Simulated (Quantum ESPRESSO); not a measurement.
Records of electronic-structure calculations.

```json
{"subject": "CdS (Hawleyite): from the cell to the phonon bands", "lattice_ang": [[-2.881, 0.0, 2.881], [0.0, 2.881, 2.881], [-2.881, 2.881, 0.0]], "atoms": [["Cd", 0.0, 0.0, 0.0], ["S", 0.25, 0.25, 0.25]], "method": "DFT LDA, scalar-relativistic, plane waves, GBRV ultrasoft pseudopotentials", "program": "Quantum ESPRESSO 7.5", "settings_of_one_run": "cutoff 40 Ry, 8×8×8 k-mesh, fixed occupations, response threshold 1.00e-18, field response on, 4×4×4 q-mesh", "notes": "The field response is not converged in its k mesh. ε∞, the Born charges and what follows from them are probably not converged in the k mesh. These are harmonic frequencies at zero temperature: anharmonic shifts and linewidths and thermal expansion are left out.", "results": {"space_group_after_relaxation": "F-43m", "volume_per_atom": "23.9 Å³", "gap_on_the_k_mesh": "0.905 eV", "highest_optical_zone_centre_mode_no_lo_to_term": "245.3 cm⁻¹", "highest_mode_moved_by_the_lo_to_term_probably_not_converged_in_the_k_mesh": "293.2 cm⁻¹", "mean_high_frequency_dielectric_constant_probably_not_converged_in_the_k_mesh": "7.68", "largest_born_charge_in_size_third_of_the_trace_probably_not_converged_in_the_k_mesh": "2.20 e", "mean_static_dielectric_constant_probably_not_converged_in_the_k_mesh": "11.0", "q_mesh": "4×4×4", "lowest_mode_on_the_q_mesh_acoustic_ones_at_the_zone_centre_apart": "32.5 cm⁻¹", "zero_point_energy_per_atom": "33.7 meV", "heat_capacity_at_300_k": "23.0 J/(mol atoms K)", "vibrational_entropy_at_300_k": "35.8 J/(mol atoms K)", "imaginary_modes_on_the_q_mesh": "none"}}
```

Measured cost of this study's runs, whether or not they are used above (LDA, CdS, 2 atoms), on shared hosts:

| program | run | k-mesh | cutoff | q-mesh | hardware | runs | wall time |
| --- | --- | --- | --- | --- | --- | --- | --- |
| Quantum ESPRESSO's pw.x | SCF | 6×6×6 | 40 Ry | – | 4 MPI ranks of Arm Neoverse V1 | 1 | 2.7 s |
| Quantum ESPRESSO's pw.x | cell relaxation | 8×8×8 | 48 Ry | – | 4 MPI ranks of Arm Neoverse V1 | 2 | 30 to 37 s each |
| Quantum ESPRESSO's pw.x | SCF | 8×8×8 | 40 Ry | – | 4 MPI ranks of Arm Neoverse V1 | 1 | 5.2 s |
| Quantum ESPRESSO's ph.x | phonons by linear response | 8×8×8 | 40 Ry | 4×4×4 | 4 MPI ranks of Arm Neoverse V1 | 1 | 31 min |
| Quantum ESPRESSO's q2r.x | real-space force constants | 8×8×8 | 40 Ry | 4×4×4 | 1 thread of Arm Neoverse V1 | 1 | 0.49 s |
| Quantum ESPRESSO's matdyn.x | phonon dispersion | 8×8×8 | 40 Ry | 4×4×4 | 1 thread of Arm Neoverse V1 | 2 | 0.49 s each |
| Quantum ESPRESSO's matdyn.x | phonon density of states | 8×8×8 | 40 Ry | 4×4×4 | 1 thread of Arm Neoverse V1 | 1 | 2.4 s |
| Quantum ESPRESSO's dynmat.x | zone-centre modes, IR and Raman | 8×8×8 | 40 Ry | – | 1 thread of Arm Neoverse V1 | 3 | 0.46 to 0.47 s each |
| Quantum ESPRESSO's dynmat.x | zone-centre modes, IR and Raman (altered settings) | 8×8×8 | 40 Ry | – | 1 thread of Arm Neoverse V1 | 1 | 0.47 s |

Each time is that of one step. Some steps read the files of earlier runs, which need not all be listed here.

[Host names and launcher messages were left out of these logs when they were recorded.]

[Logs are printed without paths, hosts, clocks, repeated set-up lines and the standing remarks that a program may print on its own settings, such as how far it seeks lower states.]

[Hosts, paths, dates, database ids (printed as entryN), source tags and the programs' standing remarks are cut or masked in the printed files.]
